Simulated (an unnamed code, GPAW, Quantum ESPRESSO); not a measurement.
# Bands by layer and vacuum level of monolayer Sc2CCl2, part 3 of 7

Aim: the bands that angle-resolved photoemission would see on monolayer Sc2CCl2, and the vacuum level.

unnamed code, Quantum ESPRESSO 7.5 and GPAW 26.7.0; DFT, LDA, plane-wave PAW, default files, scalar-relativistic (the session's first sound run).

So far, gap on the k-mesh (eV): step 2 (the crystal that the slab is cut from) 0.785.

## 4. Layer-resolved bands, DOS and potential (continued)

The DOS has structure finer than the step of the table below, so its rows give means over 2 eV, whole bins alone (the curve runs from -28.6 to 3.80 eV). Peaks (eV: height): total -26.5: 27.5, -15.0: 8.37, -3.7: 8.26, -0.9: 8.10; Cl 3p -4.9: 3.58, -3.7: 6.90, -2.9: 4.20; Sc 3d -0.9: 2.73, 1.9: 1.80, 2.6: 2.06, 3.4: 1.89; C 2p -1.7: 1.64, -0.9: 4.18; C 2s -7.8: 2.19.

* holds the states left over by the projection beside any projected weight of its own. DOS against E, zero at the valence-band maximum; means over each step; 7 of 9 lines; values in states/eV/cell:

| E (eV) | total | Cl 3p | Sc 3d | C 2p | C 2s | Sc 4s | Sc 4p* |
| --- | --- | --- | --- | --- | --- | --- | --- |
| -26 | 5.99 | 0.0247 | 0.0146 | 0.0430 | 0.0147 | 0.0164 | 0 |
| -24 | 0 | 0 | 0 | 0 | 0 | 0 | 0 |
| -22 | 0 | 0 | 0 | 0 | 0 | 0 | 0 |
| -20 | 0 | 0 | 0 | 0 | 0 | 0 | 0 |
| -18 | 0 | 0 | 0 | 0 | 0 | 0 | 0 |
| -16 | 1.36 | 0.00665 | 0.0476 | 0.00139 | 5.3e-5 | 0.0975 | 0.0136 |
| -14 | 0.642 | 0.00212 | 0.0344 | 3.8e-4 | 2.6e-5 | 0.00865 | 0.00535 |
| -12 | 0 | 0 | 0 | 0 | 0 | 0 | 0 |
| -10 | 2.3e-4 | 7.0e-6 | 4.8e-6 | 0 | 1.2e-4 | 7.9e-5 | 5.7e-6 |
| -8 | 1.000 | 0.0127 | 0.171 | 0.00505 | 0.625 | 0.147 | 0.0280 |
| -6 | 0.414 | 0.340 | 0.0402 | 0.00758 | 0.00216 | 0.0191 | 0.00422 |
| -4 | 4.35 | 3.60 | 0.411 | 0.101 | 0.0339 | 0.103 | 0.0540 |
| -2 | 2.41 | 1.23 | 0.466 | 0.622 | 0.00594 | 0.0425 | 0.0454 |
| 0 | 1.93 | 0.157 | 0.736 | 0.976 | 5.5e-4 | 0.0170 | 0.0405 |
| 2 | 1.34 | 0.0870 | 1.15 | 0.0572 | 3.9e-4 | 0.00260 | 0.0372 |

Sums over each group's atoms; a table of it gives point samples, which can step over narrow peaks. DOS of the group against E, zero at the valence-band maximum; 7 of 12 lines; values in states/eV:

| E (eV) | layer 1: Cl 3p | other layers: Cl 3p | layer 3: C 2p | layer 2: Sc 3d | inner group: Sc 3d | layer 3: C 2s | layer 2: Sc 4s |
| --- | --- | --- | --- | --- | --- | --- | --- |
| -28 | 0 | 0 | 0 | 0 | 0 | 0 | 0 |
| -26 | 3.8e-4 | 3.8e-4 | 6.6e-4 | 1.5e-4 | 1.5e-4 | 9.4e-6 | 1.5e-4 |
| -24 | 0 | 0 | 0 | 0 | 0 | 0 | 0 |
| -22 | 0 | 0 | 0 | 0 | 0 | 0 | 0 |
| -20 | 0 | 0 | 0 | 0 | 0 | 0 | 0 |
| -18 | 0 | 0 | 0 | 0 | 0 | 0 | 0 |
| -16 | 0 | 0 | 0 | 9.1e-6 | 9.1e-6 | 0 | 3.1e-4 |
| -14 | 0 | 0 | 0 | 0 | 0 | 0 | 0 |
| -12 | 0 | 0 | 0 | 0 | 0 | 0 | 0 |
| -10 | 0 | 0 | 0 | 0 | 0 | 0 | 0 |
| -8 | 0.0132 | 0.0132 | 0.0126 | 0.224 | 0.224 | 1.47 | 0.130 |
| -6 | 0 | 0 | 0 | 0 | 0 | 0 | 0 |
| -4 | 2.45 | 2.45 | 0.227 | 0.294 | 0.294 | 0.0635 | 0.0893 |
| -2 | 0.0973 | 0.0973 | 0.399 | 0.0820 | 0.0820 | 5.8e-4 | 0.0183 |
| 0 | 0.0424 | 0.0424 | 0.279 | 0.0926 | 0.0926 | 9.5e-5 | 2.4e-4 |
| 2 | 0.0495 | 0.0495 | 0.0757 | 0.557 | 0.557 | 1.5e-4 | 6.9e-4 |

Simulated valence spectra by photon energy, shown to 13 eV, since a deeper line would dwarf them at some energies; the 100 % can be that line's tail at the edge; this run's widths, added to any smearing of the DOS itself: Gaussian 0.6 eV, Lorentzian 0.05 eV. Table of intensity by binding energy, zero at the valence-band maximum; values in % of the maximum within 13 eV:

| binding energy (eV) | 21.2 eV | 60 eV | 250 eV | 1486.7 eV | 5414.7 eV |
| --- | --- | --- | --- | --- | --- |
| -1 | 0.362 | 0.422 | 0.214 | 0.149 | 0.150 |
| 0 | 16.2 | 20.8 | 7.37 | 3.22 | 2.43 |
| 1 | 71.8 | 91.7 | 32.1 | 14.3 | 12.5 |
| 2 | 24.7 | 24.7 | 15.1 | 11.5 | 10.8 |
| 3 | 65.8 | 46.1 | 65.7 | 63.5 | 57.4 |
| 4 | 91.8 | 65.7 | 91.4 | 91.1 | 91.1 |
| 5 | 47.7 | 33.9 | 47.5 | 46.6 | 44.9 |
| 6 | 1.06 | 0.841 | 1.07 | 1.07 | 1.10 |
| 7 | 0.545 | 1.09 | 0.814 | 0.794 | 1.05 |
| 8 | 11.8 | 33.4 | 22.5 | 22.4 | 33.3 |
| 9 | 0.955 | 2.80 | 2.48 | 3.37 | 6.38 |
| 10 | 0.0824 | 0.141 | 0.144 | 0.205 | 0.370 |
| 11 | 0.0520 | 0.0893 | 0.110 | 0.193 | 0.397 |
| 12 | - | 0.0838 | 0.119 | 0.258 | 0.598 |

Maxima picked by a test of local sharpness, so broad peaks and shoulders can be missing; peaks within 0.45 eV of a curve's cut are left out. Valence peaks, by row:

| photon energy (eV) | binding energy (eV) | height (% of the maximum within 13 eV) | main shell | its share (%) |
| --- | --- | --- | --- | --- |
| 21.2 | 7.922 | 12.28 | Sc 3d | 58.67 |
| 21.2 | 3.822 | 100 | Cl 3p | 86.3 |
| 21.2 | 2.922 | 66.01 | Cl 3p | 87.46 |
| 21.2 | 0.8223 | 77.56 | C 2p | 52.24 |
| 60 | 26.52 | 94.12 | Sc 3p | 95.5 |
| 60 | 15.07 | 48.99 | Cl 3s | 81.94 |
| 60 | 7.922 | 34.52 | C 2s | 52.07 |
| 60 | 3.822 | 70.93 | Cl 3p | 61.71 |
| 60 | 2.922 | 46.47 | Cl 3p | 63.02 |
| 60 | 0.8223 | 100 | Sc 3d | 65.36 |
| 250 | 26.52 | 632.2 | Sc 3p | 99.54 |
| 250 | 15.07 | 77.62 | Cl 3s | 95.42 |
| 250 | 7.922 | 22.98 | C 2s | 72.84 |
| 250 | 3.822 | 100 | Cl 3p | 89.57 |
| 250 | 2.972 | 65.8 | Cl 3p | 91.28 |
| 250 | 0.8723 | 34.21 | Sc 3d | 60.06 |
| 1487 | 26.52 | 1050 | Sc 3p | 99.63 |
| 1487 | 15.07 | 243.8 | Cl 3s | 98.86 |
| 1487 | 7.972 | 22.6 | C 2s | 80.83 |
| 1487 | 3.822 | 100 | Cl 3p | 91.15 |
| 1487 | 0.9223 | 14.72 | Cl 3p | 53.43 |
| 5415 | 26.52 | 1189 | Sc 3p | 99.35 |
| 5415 | 15.07 | 673.8 | Cl 3s | 99.08 |
| 5415 | 8.022 | 33.32 | C 2s | 70.06 |
| 5415 | 3.822 | 100 | Cl 3p | 80.36 |
| 5415 | 0.9223 | 12.65 | Cl 3p | 54.79 |

The planar mean, electrostatic potential oscillates, so the rows of the table below give means over windows of 1.59 Å about each position, cut where the curve ends. Its maxima inside the range that stand out by 2 % of the span (Å: eV): 8.4: -3.12, 10.0: -4.69, 10.8: -4.69, 12.4: -3.12. Its minima: 7.7: -7.45, 9.2: -11.3, 10.4: -6.33, 11.6: -11.3, 13.1: -7.45.

From the valence-band maximum. Planar mean, electrostatic potential against z; means over each step:

| z (Å) | planar mean, electrostatic potential (eV) |
| --- | --- |
| 0.80 | 6.01 |
| 2.39 | 6.01 |
| 3.98 | 6.01 |
| 5.57 | 5.86 |
| 7.16 | -2.26 |
| 8.75 | -7.19 |
| 10.34 | -5.59 |
| 11.93 | -7.36 |
| 13.52 | -3.03 |
| 15.11 | 5.78 |
| 16.70 | 6.01 |
| 18.29 | 6.01 |
| 19.88 | 6.01 |

The intensity has structure finer than the step of the table below, so its rows give means over 1 eV, whole bins alone (the curve runs from -28.6 to 1.40 eV). Peaks (eV: height): Cl K-beta -3.8: 99.9; Cl K-beta, E along x -3.0: 92.8; Cl K-beta, E along y -3.0: 92.8; Cl K-beta, E along z -3.8: 166; Cl L2,3 -15.1: 99.4.

Shapes are the site's partial DOS without matrix elements, which overweights lines from ligand s bands. Table of intensity by emission energy less the core level's binding energy, zero at the valence-band maximum; means over each step; 7 of 10 lines; values in % of the unpolarised maximum:

| emission energy less the core level's binding energy (eV) | Cl K-beta | Cl K-beta, E along x | Cl K-beta, E along y | Cl K-beta, E along z | Cl L2,3 | Sc L-alpha | C K |
| --- | --- | --- | --- | --- | --- | --- | --- |
| -28 | 0.135 | 0.123 | 0.123 | 0.159 | 0.0134 | 0.0552 | 0.0371 |
| -27 | 0.650 | 0.570 | 0.570 | 0.811 | 0.369 | 1.13 | 2.13 |
| -26 | 0.550 | 0.532 | 0.532 | 0.586 | 0.206 | 0.767 | 1.26 |
| -25 | 0.135 | 0.132 | 0.132 | 0.141 | 0.0164 | 0.0488 | 0.0273 |
| -24 | 0.0965 | 0.0950 | 0.0950 | 0.0996 | 0.0168 | 0.0304 | 0.0115 |
| -23 | 0.0933 | 0.0925 | 0.0925 | 0.0951 | 0.0204 | 0.0284 | 0.00799 |
| -22 | 0.0982 | 0.0977 | 0.0977 | 0.0994 | 0.0264 | 0.0302 | 0.00687 |
| -21 | 0.107 | 0.107 | 0.107 | 0.108 | 0.0360 | 0.0342 | 0.00658 |
| -20 | 0.119 | 0.119 | 0.119 | 0.120 | 0.0525 | 0.0410 | 0.00671 |
| -19 | 0.136 | 0.135 | 0.135 | 0.136 | 0.0841 | 0.0525 | 0.00714 |
| -18 | 0.157 | 0.157 | 0.157 | 0.157 | 0.158 | 0.0758 | 0.00785 |
| -17 | 0.191 | 0.191 | 0.191 | 0.190 | 0.427 | 0.145 | 0.00916 |
| -16 | 0.308 | 0.316 | 0.316 | 0.293 | 13.1 | 1.32 | 0.0406 |
| -15 | 0.503 | 0.491 | 0.491 | 0.528 | 69.1 | 8.85 | 0.117 |
| -14 | 0.342 | 0.335 | 0.335 | 0.355 | 2.91 | 0.771 | 0.0160 |
| -13 | 0.370 | 0.369 | 0.369 | 0.371 | 0.302 | 0.177 | 0.0151 |
| -12 | 0.459 | 0.459 | 0.459 | 0.459 | 0.131 | 0.154 | 0.0178 |
| -11 | 0.598 | 0.598 | 0.598 | 0.599 | 0.0746 | 0.192 | 0.0218 |
| -10 | 0.829 | 0.822 | 0.822 | 0.843 | 0.0518 | 0.332 | 0.0285 |
| -9 | 1.34 | 1.25 | 1.25 | 1.54 | 0.261 | 2.40 | 0.111 |
| -8 | 2.20 | 2.19 | 2.19 | 2.21 | 0.302 | 17.7 | 0.356 |
| -7 | 3.65 | 3.88 | 3.88 | 3.19 | 0.0356 | 3.22 | 0.0852 |
| -6 | 11.8 | 14.0 | 14.0 | 7.46 | 0.0307 | 2.01 | 0.220 |
| -5 | 51.4 | 58.8 | 58.8 | 36.5 | 0.350 | 16.9 | 2.23 |
| -4 | 90.4 | 66.4 | 66.4 | 138 | 1.47 | 31.0 | 5.74 |
| -3 | 75.4 | 85.6 | 85.6 | 55.1 | 0.404 | 25.2 | 2.45 |
| -2 | 28.8 | 34.7 | 34.7 | 17.0 | 0.0539 | 26.1 | 24.2 |
| -1 | 12.5 | 10.5 | 10.5 | 16.5 | 0.199 | 78.2 | 76.8 |
| 0 | 5.45 | 5.66 | 5.66 | 5.02 | 0.0588 | 29.1 | 24.8 |

Sums over each group's atoms; left-over states aren't shared out by site. Site centres, by row:

| group | element | shell | occupied states | centre of occupied part (eV) | centre up to the window's top (eV) |
| --- | --- | --- | --- | --- | --- |
| layer 1 | Cl | 3s | 1.856 | -14.85 | -14.8 |
| layer 1 | Cl | 3p | 5.365 | -3.751 | -3.59 |
| layer 2 | Sc | 4s | 0.4516 | -8.633 | -8.374 |
| layer 2 | Sc | 3p | 5.873 | -26.53 | -26.53 |
| layer 2 | Sc | 3d | 1.827 | -3.333 | -0.3527 |
| layer 3 | C | 2s | 1.365 | -8.183 | -8.17 |
| layer 3 | C | 2p | 3.51 | -1.845 | -1.642 |
| inner group | Sc | 4s | 0.4516 | -8.633 | -8.374 |
| inner group | Sc | 3p | 5.873 | -26.53 | -26.53 |
| inner group | Sc | 3d | 1.827 | -3.333 | -0.3527 |
| other layers | Cl | 3s | 1.856 | -14.85 | -14.8 |
| other layers | Cl | 3p | 5.365 | -3.751 | -3.59 |

Shapes are the site's partial DOS without matrix elements, which overweights lines from ligand s bands. Emission peaks, by row:

| line | energy (eV) | height (%) |
| --- | --- | --- |
| Cl K-beta | -3.772 | 100 |
| Cl K-beta, E along x | -4.772 | 70.45 |
| Cl K-beta, E along x | -2.972 | 93.01 |
| Cl K-beta, E along y | -4.772 | 70.45 |
| Cl K-beta, E along y | -2.972 | 93.01 |
| Cl K-beta, E along z | -3.822 | 167.3 |
| Cl K-beta, E along z | -1.172 | 18.63 |
| Cl L2,3 | -15.07 | 100 |
| Sc L-alpha | -15.02 | 12.67 |
| Sc L-alpha | -7.872 | 24.2 |
| Sc L-alpha | -3.822 | 36.33 |
| Sc L-alpha | -2.822 | 26.68 |
| Sc L-alpha | -0.8223 | 100 |
| C K | -3.922 | 7.475 |
| C K | -0.8223 | 100 |
| C K, E along x | -26.62 | 5.054 |
| C K, E along x | -3.872 | 7.946 |
| C K, E along x | -1.572 | 65.62 |
| C K, E along x | -0.5223 | 67.33 |
| C K, E along y | -26.62 | 5.054 |
| C K, E along y | -3.872 | 7.946 |
| C K, E along y | -1.572 | 65.62 |
| C K, E along y | -0.5223 | 67.33 |
| C K, E along z | -0.8723 | 180.6 |

Broadened DOS, unweighted empty DOS against E, zero at the valence-band maximum; read off at these points:

E (eV), broadened DOS, unweighted empty DOS (states/eV/cell) and a bar:
```
    -0.95       0.00 
    -0.75       0.00 
    -0.55       0.00 
    -0.35       0.00 
    -0.15       0.00 
    -0.05       0.00 
     0.05       0.01 
     0.25       0.05 #
     0.45       0.15 ###
     0.65       0.34 ######
     0.85       0.58 ##########
     1.05       0.79 #############
     1.15       0.86 ###############
     1.35       0.95 ################
     1.55       1.08 ##################
     1.75       1.25 #####################
     1.95       1.30 ######################
     2.15       1.29 ######################
     2.35       1.46 #########################
     2.55       1.72 #############################
     2.65       1.77 ##############################
     2.75       1.77 ##############################
     2.95       1.68 ############################
     3.15       1.66 ############################
```

The spectra weight each projected shell by its atomic cross section (Dirac–Hartree–Slater) and angular factor, for unpolarised light with the analyser at 54.7° from the beam. Broadening, on top of any smearing of the DOS itself: a Gaussian of 0.6 eV and a Lorentzian of 0.05 eV plus 0 times the binding energy (full widths), Fermi edge at 77 K. Each atom is damped by exp[−depth/(λ cos θ)], θ = 30° from the normal, λ from the universal curve. Curves are cut 10 eV under the photon energy, above any shell that the free atom's threshold puts out of reach, or at the lower edge of the window: 11.2 eV at 21.2 eV, 28.6 eV at 60 eV, 28.6 eV at 250 eV, 28.6 eV at 1486.7 eV and 28.6 eV at 5414.7 eV. A star in tables and legends marks shells that hold the states left over by the projection (0.4 % of the filled ones), a stand-in for orbitals that the files don't project on. Dipole terms alone, which is rough above 3 keV; no background, satellites or final-state effects.

How the area divides among the shells (%):

| shell | 21.2 eV | 60 eV | 250 eV | 1486.7 eV | 5414.7 eV |
| --- | --- | --- | --- | --- | --- |
| Cl 3s | 0.0 | 8.9 | 8.2 | 17.3 | 34.6 |
| Cl 3p | 59.3 | 22.6 | 23.1 | 15.3 | 9.7 |
| Sc 4s | 0.1 | 0.4 | 0.3 | 0.7 | 1.6 |
| Sc 3p | 0.0 | 17.0 | 59.5 | 64.2 | 52.3 |
| Sc 3d | 20.8 | 35.8 | 5.7 | 0.8 | 0.2 |
| C 2s | 1.5 | 4.8 | 2.2 | 1.6 | 1.5 |
| C 2p | 18.2 | 10.6 | 1.0 | 0.1 | 0.0 |

Regions along c: top from 11.5 to 17.3 Å, middle from 9.8 to 11.0 Å. The top region's edge passes close to a layer, so the weights are only a guide.

States with weight above 0.08 nearest the zero at K of the zone, within the window kept, -5.4 to 4.1 eV (levels that the program groups as degenerate share a row):

| E (eV) | weight, total | weight, top | weight, middle |
| --- | --- | --- | --- |
| -4.63 | 1.00 | 0.48 | 0.01 |
| -4.63 | 1.00 | 0.48 | 0.01 |
| -4.36 | 2.00 | 0.96 | 0.06 |
| -3.59 | 2.00 | 0.95 | 0.02 |
| -1.59 | 2.00 | 0.18 | 1.30 |
| -0.68 | 1.00 | 0.16 | 0.32 |
| 3.03 | 1.00 | 0.32 | 0.11 |
| 3.44 | 2.00 | 0.50 | 0.41 |

States with weight above 0.08 nearest the zero at Γ of the zone, within the window kept, -5.4 to 4.1 eV (levels that the program groups as degenerate share a row):

| E (eV) | weight, total | weight, top | weight, middle |
| --- | --- | --- | --- |
| -4.85 | 1.00 | 0.42 | 0.06 |
| -3.84 | 1.00 | 0.46 | 0.07 |
| -2.49 | 2.00 | 0.87 | 0.15 |
| -2.25 | 2.00 | 0.97 | 0.01 |
| -1.05 | 1.00 | 0.23 | 0.24 |
| 0.00 | 2.00 | 0.34 | 0.97 |
| 2.50 | 2.00 | 0.53 | 0.31 |
| 2.69 | 1.00 | 0.31 | 0.19 |
| 4.06 | 2.00 | 0.61 | 0.18 |
| 4.07 | 2.00 | 0.60 | 0.20 |

States with weight above 0.08 nearest the zero at M of the zone, within the window kept, -5.4 to 4.1 eV (levels that the program groups as degenerate share a row):

| E (eV) | weight, total | weight, top | weight, middle |
| --- | --- | --- | --- |
| -5.18 | 1.00 | 0.48 | 0.02 |
| -3.83 | 1.00 | 0.43 | 0.06 |
| -3.64 | 1.00 | 0.47 | 0.01 |
| -2.97 | 1.00 | 0.47 | 0.03 |
| -2.89 | 1.00 | 0.49 | 0.00 |
| -1.91 | 1.00 | 0.14 | 0.58 |
| -0.81 | 1.00 | 0.17 | 0.31 |
| -0.30 | 1.00 | 0.10 | 0.65 |
| 0.66 | 1.00 | 0.27 | 0.20 |
| 3.85 | 1.00 | 0.31 | 0.18 |

The largest force component on a free atom is 0.100 eV/Å. The relaxation held a dispersion term that this run leaves out, so the two needn't agree; the term doesn't enter the levels.

Run time: 2.5 s on 8 threads of Arm Neoverse V2, shared host (unnamed code, SCF, states at listed k-points, fields at the nuclei and DOS, LDA, Sc2CCl2, 5 atoms, k-mesh 12×12×1, cutoff 420 eV).

[end of part 3 of 7]

[Logs are printed without paths, hosts, clocks, repeated set-up lines and the standing remarks that a program may print on its own settings, such as how far it seeks lower states.]

[Hosts, paths, dates, database ids (printed as entryN), source tags and the programs' standing remarks are cut or masked in the printed files.]

[Maps of the electrostatic potential energy from the unnamed code leave out the sawtooth potential of an applied field or a dipole correction, so their vacuum need not be flat; work functions include it.]
